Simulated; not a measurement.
The system is CoO, space group R-3m.

The structure is trigonal, space group R-3m (No. 166). Conventional cell: a = 3.011 Å, b = 3.011 Å, c = 7.320 Å, α = 90.00°, β = 90.00°, γ = 120.00°. Nearest to Co lie 6 O at 2.12 Å. O has 6 Co at 2.12 Å nearest. Farther neighbours and most contacts between anions are not listed.

```yaml
crystal:
  lattice:
    - [1.50547, 0.86918, 2.43993]
    - [-1.50547, 0.86918, 2.43993]
    - [0.00000, -3.47673, 4.87985]
  atoms:
    - { symbol: Co, position: [0.00000, 0.00000, 0.00000] }
    - { symbol: Co, position: [0.00000, 0.00000, 0.50000] }
    - { symbol: O, position: [0.50000, 0.50000, 0.25000] }
    - { symbol: O, position: [0.50000, 0.50000, 0.75000] }
```

Method: r²SCAN with U = 2.27 eV on Co d; plane-wave spin-polarised DFT, collinear, default PAW files, self-consistent single point. Settings: cutoff 500 eV, 12×12×6 k-mesh, Fermi-Dirac occupations, smearing width 0.1 eV, r2SCAN, search for lower states off, initial order antiferro q=(0,0,1/2) +-, supercell matrix ([1, 0, 0], [0, 1, 0], [0, 0, 2]), starting moments 3 -3 0 0 μB. Functional: r²SCAN with U = 2.27 eV on Co d. The cell is a computed entry of a database, at its computed volume; whether it is the phase that this substance takes at low temperature was not checked, so the results belong to this structure alone. The program's own search for lower states was off in the run that this rests on. This state has no gap, for one spin at least.

Q: What does the calculation give for the site moment?

Opposed moments of equal size cancel, so the cell has no net moment. Symmetry leaves 2 kinds of site among the 4 atoms, and equivalent atoms carry values of equal size. Of the site moment by atom, the largest in size is 2.58 μB, on Co1.

Site moment by atom:

```csv
atom,site moment (μB)
Co1,2.58
Co2,-2.58
O3,0.00
O4,0.00
```

The run (SCF, r2SCAN+U, spin-polarised, CoO, 4 atoms, k-mesh 12×12×6, cutoff 500 eV) took 1.9 min on 2 threads of Arm Neoverse V2, shared host.

[Logs and program files are shortened in this print: banners, set-up blocks, solver, clock and traceback lines can be left out without a mark of their own.]

[Logs are printed without paths, hosts, clocks, repeated set-up lines and the standing remarks that a program may print on its own settings, such as how far it seeks lower states.]

[Hosts, paths, dates, database ids (printed as entryN), source tags and the programs' standing remarks are cut or masked in the printed files.]

[Where a cell is said to come from a database of computed structures, the database is the Materials Project.]
